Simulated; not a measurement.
# Li2O (Fm-3m): the host for defect calculations, part 2 of 4

Aim: the runs on the perfect crystal Li2O (Fm-3m) that a defect calculation needs first.

Plane-wave PAW DFPT, PBEsol; dielectric tensors, Born charges and zone-centre modes of the host; PAW set soft_1 (the session's first sound run).

So far. Step 2 (Dielectric tensors of the host): The electronic dielectric tensor is isotropic, 2.94. The static dielectric tensor is isotropic, 7.44.

**3. Defect free supercell relaxed in its symmetry**

This cell, the one that will hold the defects, is built from the relaxed host. Symmetry fixes every atom, so this run gives the energy of the symmetric cell at the supercell's k-points, the reference for the test of stability.

This step: plane-wave PAW DFT, PBEsol; relaxation of the defect-free supercell in its symmetry; PAW set soft_1.

System of this step: Li2O (Fm-3m). The cell holds 81 atoms: 54 Li and 27 O. Cell: a = 9.712 Å, b = 9.712 Å, c = 9.712 Å, α = 60.0°, β = 60.0°, γ = 60.0°.

The input, pristine.symmetric/input.yaml:

```yaml
crystal:
  lattice:
    - [0.0, 6.8671892579, 6.8671892579]
    - [6.8671892579, 0.0, 6.8671892579]
    - [6.8671892579, 6.8671892579, 0.0]
  atoms:
    - { symbol: Li, position: [0.25, 0.25, 0.25] }
    - { symbol: Li, position: [0.0833333333, 0.0833333333, 0.0833333333] }
    - { symbol: O, position: [0.0, 0.0, 0.0] }
    - { symbol: Li, position: [0.25, 0.25, 0.5833333333] }
    - { symbol: Li, position: [0.0833333333, 0.0833333333, 0.4166666667] }
    - { symbol: O, position: [0.0, 0.0, 0.3333333333] }
    - { symbol: Li, position: [0.25, 0.25, 0.9166666667] }
    - { symbol: Li, position: [0.0833333333, 0.0833333333, 0.75] }
    - { symbol: O, position: [0.0, 0.0, 0.6666666667] }
    - { symbol: Li, position: [0.25, 0.5833333333, 0.25] }
    - { symbol: Li, position: [0.0833333333, 0.4166666667, 0.0833333333] }
    - { symbol: O, position: [0.0, 0.3333333333, 0.0] }
    - { symbol: Li, position: [0.25, 0.5833333333, 0.5833333333] }
    - { symbol: Li, position: [0.0833333333, 0.4166666667, 0.4166666667] }
    - { symbol: O, position: [0.0, 0.3333333333, 0.3333333333] }
    - { symbol: Li, position: [0.25, 0.5833333333, 0.9166666667] }
    - { symbol: Li, position: [0.0833333333, 0.4166666667, 0.75] }
    - { symbol: O, position: [0.0, 0.3333333333, 0.6666666667] }
    - { symbol: Li, position: [0.25, 0.9166666667, 0.25] }
    - { symbol: Li, position: [0.0833333333, 0.75, 0.0833333333] }
    - { symbol: O, position: [0.0, 0.6666666667, 0.0] }
    - { symbol: Li, position: [0.25, 0.9166666667, 0.5833333333] }
    - { symbol: Li, position: [0.0833333333, 0.75, 0.4166666667] }
    - { symbol: O, position: [0.0, 0.6666666667, 0.3333333333] }
    - { symbol: Li, position: [0.25, 0.9166666667, 0.9166666667] }
    - { symbol: Li, position: [0.0833333333, 0.75, 0.75] }
    - { symbol: O, position: [0.0, 0.6666666667, 0.6666666667] }
    - { symbol: Li, position: [0.5833333333, 0.25, 0.25] }
    - { symbol: Li, position: [0.4166666667, 0.0833333333, 0.0833333333] }
    - { symbol: O, position: [0.3333333333, 0.0, 0.0] }
    - { symbol: Li, position: [0.5833333333, 0.25, 0.5833333333] }
    - { symbol: Li, position: [0.4166666667, 0.0833333333, 0.4166666667] }
    - { symbol: O, position: [0.3333333333, 0.0, 0.3333333333] }
    - { symbol: Li, position: [0.5833333333, 0.25, 0.9166666667] }
    - { symbol: Li, position: [0.4166666667, 0.0833333333, 0.75] }
    - { symbol: O, position: [0.3333333333, 0.0, 0.6666666667] }
    - { symbol: Li, position: [0.5833333333, 0.5833333333, 0.25] }
    - { symbol: Li, position: [0.4166666667, 0.4166666667, 0.0833333333] }
    - { symbol: O, position: [0.3333333333, 0.3333333333, 0.0] }
    - { symbol: Li, position: [0.5833333333, 0.5833333333, 0.5833333333] }
    - { symbol: Li, position: [0.4166666667, 0.4166666667, 0.4166666667] }
    - { symbol: O, position: [0.3333333333, 0.3333333333, 0.3333333333] }
    - { symbol: Li, position: [0.5833333333, 0.5833333333, 0.9166666667] }
    - { symbol: Li, position: [0.4166666667, 0.4166666667, 0.75] }
    - { symbol: O, position: [0.3333333333, 0.3333333333, 0.6666666667] }
    - { symbol: Li, position: [0.5833333333, 0.9166666667, 0.25] }
    - { symbol: Li, position: [0.4166666667, 0.75, 0.0833333333] }
    - { symbol: O, position: [0.3333333333, 0.6666666667, 0.0] }
    - { symbol: Li, position: [0.5833333333, 0.9166666667, 0.5833333333] }
    - { symbol: Li, position: [0.4166666667, 0.75, 0.4166666667] }
    - { symbol: O, position: [0.3333333333, 0.6666666667, 0.3333333333] }
    - { symbol: Li, position: [0.5833333333, 0.9166666667, 0.9166666667] }
    - { symbol: Li, position: [0.4166666667, 0.75, 0.75] }
    - { symbol: O, position: [0.3333333333, 0.6666666667, 0.6666666667] }
    - { symbol: Li, position: [0.9166666667, 0.25, 0.25] }
    - { symbol: Li, position: [0.75, 0.0833333333, 0.0833333333] }
    - { symbol: O, position: [0.6666666667, 0.0, 0.0] }
    - { symbol: Li, position: [0.9166666667, 0.25, 0.5833333333] }
    - { symbol: Li, position: [0.75, 0.0833333333, 0.4166666667] }
    - { symbol: O, position: [0.6666666667, 0.0, 0.3333333333] }
    - { symbol: Li, position: [0.9166666667, 0.25, 0.9166666667] }
    - { symbol: Li, position: [0.75, 0.0833333333, 0.75] }
    - { symbol: O, position: [0.6666666667, 0.0, 0.6666666667] }
    - { symbol: Li, position: [0.9166666667, 0.5833333333, 0.25] }
    - { symbol: Li, position: [0.75, 0.4166666667, 0.0833333333] }
    - { symbol: O, position: [0.6666666667, 0.3333333333, 0.0] }
    - { symbol: Li, position: [0.9166666667, 0.5833333333, 0.5833333333] }
    - { symbol: Li, position: [0.75, 0.4166666667, 0.4166666667] }
    - { symbol: O, position: [0.6666666667, 0.3333333333, 0.3333333333] }
    - { symbol: Li, position: [0.9166666667, 0.5833333333, 0.9166666667] }
    - { symbol: Li, position: [0.75, 0.4166666667, 0.75] }
    - { symbol: O, position: [0.6666666667, 0.3333333333, 0.6666666667] }
    - { symbol: Li, position: [0.9166666667, 0.9166666667, 0.25] }
    - { symbol: Li, position: [0.75, 0.75, 0.0833333333] }
    - { symbol: O, position: [0.6666666667, 0.6666666667, 0.0] }
    - { symbol: Li, position: [0.9166666667, 0.9166666667, 0.5833333333] }
    - { symbol: Li, position: [0.75, 0.75, 0.4166666667] }
    - { symbol: O, position: [0.6666666667, 0.6666666667, 0.3333333333] }
    - { symbol: Li, position: [0.9166666667, 0.9166666667, 0.9166666667] }
    - { symbol: Li, position: [0.75, 0.75, 0.75] }
    - { symbol: O, position: [0.6666666667, 0.6666666667, 0.6666666667] }
basis:
  ecutwfc: 420
  xc_grid: 2
hamiltonian:
  xc: pbesol
  pseudopotentials: { kind: paw, paw: { folder: soft_1 }, xc_functional: pbe }
kpoints:
  mp_grid: { grid: [1, 1, 1] }
scf:
  occupations: { method: fermi_dirac, width: 0.01 }
  max_iter: 100
  lower_state_search: "off"
output:
  forces: true
relax:
  f_tol: 0.015
  max_steps: 60
  escape_saddle: false
checkpoint:
  write: "../pristine.symmetric.run"
  compress: false
  write_wavefunctions: false
  write_every: 100000
```

On the command line:

```bash
dft run input.yaml --threads 4 --pin off --max-ram 9420MiB --backend cpu --events-out ev --progress --plain --runs-dir out
```

Numbers of over 12 decimals in the logs are rounded to 6 here.

Log:

```text
[...]
Crystal: 81 atoms, lattice volume = 647.690 Å³
Basis set: ecut = 420 eV, 12627 PW (Γ), exchange–correlation on 144×144×144 points (8 copies of the dense FFT grid, shifted against one another)
Bands: 243, of which v1, the nominal top of the filled ones, is band 162 counted from 1 (161 counted from 0)
Symmetry: 1296 space group operations
[...]
k-points: 1
[...]
SCF iter   1: F=—  HF=-26184.662338 eV  |F-HF|=—  |Δ(HF+E_count)|=         —  Δρ=4.95e-2  dr2=1.02e1  ethr=3.10e-3  ⟨swp⟩=5.0  Hψ=946  notcnv=0  defer=26
[...]
SCF iter   8: F=-26186.200960 eV  HF=-26186.200960 eV  |F-HF|=5.75e-10  |Δ(HF+E_count)|=   2.46e-8  Δρ=5.23e-7  dr2=8.64e-10  ethr=3.09e-11  ⟨swp⟩=3.0  Hψ=571  notcnv=0
SCF 1 converged in 8 iterations: F = -26186.200960 eV  dr2 = 8.64e-10
[...]
relax step   1: F+E_penalty+E_count = -26186.20095990 eV  Δ(F+E_penalty+E_count) = +0.000e0 eV  max|allowed force component| = 6.717e-25 eV/Å  Δτ_max = 0.0000 Å  (8 SCF iters, accepted)
SCF converged after 8 iterations
Free energy (F): -26186.200960 eV
[...]
Internal energy: -26186.200960 eV  (E = F + TS)
E sigma→0 (E₀):  -26186.200960 eV
Fermi energy:    5.647124 eV
[...]
--- Relaxed structure (1 steps of the walk, 1 accepted, 0 SCFs on fresh bases) ---
  F+E_penalty+E_count = -26186.20095990 eV   max|allowed force component| = 6.717e-25 eV/Å
  atoms:
    - { symbol: Li, position: [0.25, 0.25, 0.25] }
    - { symbol: Li, position: [0.083333, 0.083333, 0.083333] }
    - { symbol: O, position: [0.0, 0.0, 0.0] }
    - { symbol: Li, position: [0.25, 0.25, 0.583333] }
    - { symbol: Li, position: [0.083333, 0.083333, 0.416667] }
    - { symbol: O, position: [0.0, 0.0, 0.333333] }
    - { symbol: Li, position: [0.25, 0.25, 0.916667] }
    - { symbol: Li, position: [0.083333, 0.083333, 0.75] }
    - { symbol: O, position: [0.0, 0.0, 0.666667] }
    - { symbol: Li, position: [0.25, 0.583333, 0.25] }
    - { symbol: Li, position: [0.083333, 0.416667, 0.083333] }
    - { symbol: O, position: [0.0, 0.333333, 0.0] }
    - { symbol: Li, position: [0.25, 0.583333, 0.583333] }
    - { symbol: Li, position: [0.083333, 0.416667, 0.416667] }
    - { symbol: O, position: [0.0, 0.333333, 0.333333] }
    - { symbol: Li, position: [0.250000, 0.583333, 0.916667] }
    - { symbol: Li, position: [0.083333, 0.416667, 0.750000] }
    - { symbol: O, position: [-5.551115123125783e-17, 0.333333, 0.666667] }
    - { symbol: Li, position: [0.25, 0.916667, 0.25] }
    - { symbol: Li, position: [0.083333, 0.75, 0.083333] }
    - { symbol: O, position: [0.0, 0.666667, 0.0] }
    - { symbol: Li, position: [0.250000, 0.916667, 0.583333] }
    - { symbol: Li, position: [0.083333, 0.750000, 0.416667] }
    - { symbol: O, position: [-5.551115123125783e-17, 0.666667, 0.333333] }
    - { symbol: Li, position: [0.250000, 0.916667, 0.916667] }
    - { symbol: Li, position: [0.083333, 0.750000, 0.750000] }
    - { symbol: O, position: [0.0, 0.666667, 0.666667] }
    - { symbol: Li, position: [0.583333, 0.25, 0.25] }
    - { symbol: Li, position: [0.416667, 0.083333, 0.083333] }
    - { symbol: O, position: [0.333333, 0.0, 0.0] }
    - { symbol: Li, position: [0.583333, 0.25, 0.583333] }
    - { symbol: Li, position: [0.416667, 0.083333, 0.416667] }
    - { symbol: O, position: [0.333333, 0.0, 0.333333] }
    - { symbol: Li, position: [0.583333, 0.250000, 0.916667] }
    - { symbol: Li, position: [0.416667, 0.083333, 0.750000] }
    - { symbol: O, position: [0.333333, -5.551115123125783e-17, 0.666667] }
    - { symbol: Li, position: [0.583333, 0.583333, 0.25] }
    - { symbol: Li, position: [0.416667, 0.416667, 0.083333] }
    - { symbol: O, position: [0.333333, 0.333333, 0.0] }
    - { symbol: Li, position: [0.583333, 0.583333, 0.583333] }
    - { symbol: Li, position: [0.416667, 0.416667, 0.416667] }
    - { symbol: O, position: [0.333333, 0.333333, 0.333333] }
    - { symbol: Li, position: [0.583333, 0.583333, 0.916667] }
    - { symbol: Li, position: [0.416667, 0.416667, 0.750000] }
    - { symbol: O, position: [0.333333, 0.333333, 0.666667] }
    - { symbol: Li, position: [0.583333, 0.916667, 0.250000] }
    - { symbol: Li, position: [0.416667, 0.750000, 0.083333] }
    - { symbol: O, position: [0.333333, 0.666667, -5.551115123125783e-17] }
    - { symbol: Li, position: [0.583333, 0.916667, 0.583333] }
    - { symbol: Li, position: [0.416667, 0.750000, 0.416667] }
    - { symbol: O, position: [0.333333, 0.666667, 0.333333] }
    - { symbol: Li, position: [0.583333, 0.916667, 0.916667] }
    - { symbol: Li, position: [0.416667, 0.750000, 0.750000] }
    - { symbol: O, position: [0.333333, 0.666667, 0.666667] }
    - { symbol: Li, position: [0.916667, 0.25, 0.25] }
    - { symbol: Li, position: [0.75, 0.083333, 0.083333] }
    - { symbol: O, position: [0.666667, 0.0, 0.0] }
    - { symbol: Li, position: [0.916667, 0.250000, 0.583333] }
    - { symbol: Li, position: [0.750000, 0.083333, 0.416667] }
    - { symbol: O, position: [0.666667, -5.551115123125783e-17, 0.333333] }
    - { symbol: Li, position: [0.916667, 0.250000, 0.916667] }
    - { symbol: Li, position: [0.750000, 0.083333, 0.750000] }
    - { symbol: O, position: [0.666667, 0.0, 0.666667] }
    - { symbol: Li, position: [0.916667, 0.583333, 0.250000] }
    - { symbol: Li, position: [0.750000, 0.416667, 0.083333] }
    - { symbol: O, position: [0.666667, 0.333333, -5.551115123125783e-17] }
    - { symbol: Li, position: [0.916667, 0.583333, 0.583333] }
    - { symbol: Li, position: [0.750000, 0.416667, 0.416667] }
    - { symbol: O, position: [0.666667, 0.333333, 0.333333] }
    - { symbol: Li, position: [0.916667, 0.583333, 0.916667] }
    - { symbol: Li, position: [0.750000, 0.416667, 0.750000] }
    - { symbol: O, position: [0.666667, 0.333333, 0.666667] }
    - { symbol: Li, position: [0.916667, 0.916667, 0.250000] }
    - { symbol: Li, position: [0.750000, 0.750000, 0.083333] }
    - { symbol: O, position: [0.666667, 0.666667, 0.0] }
    - { symbol: Li, position: [0.916667, 0.916667, 0.583333] }
    - { symbol: Li, position: [0.750000, 0.750000, 0.416667] }
    - { symbol: O, position: [0.666667, 0.666667, 0.333333] }
    - { symbol: Li, position: [0.916667, 0.916667, 0.916667] }
    - { symbol: Li, position: [0.750000, 0.750000, 0.750000] }
    - { symbol: O, position: [0.666667, 0.666667, 0.666667] }
```

It took 2.6 s on 4 threads of Arm Neoverse V2, shared host; peak memory 0.83 GiB.

The forces vanish from the start, and no atom moves.

(Part 2 of 4 ends here.)

[Logs are printed without paths, hosts, clocks, repeated set-up lines and the standing remarks that a program may print on its own settings, such as how far it seeks lower states.]

[Hosts, paths, dates, database ids (printed as entryN), source tags and the programs' standing remarks are cut or masked in the printed files.]

[Runs of the host that timed out are not shown.]

[For some hosts the program warned that the k-mesh of the response run may be too coarse for force constants and the static dielectric constant; such warnings are not always shown.]
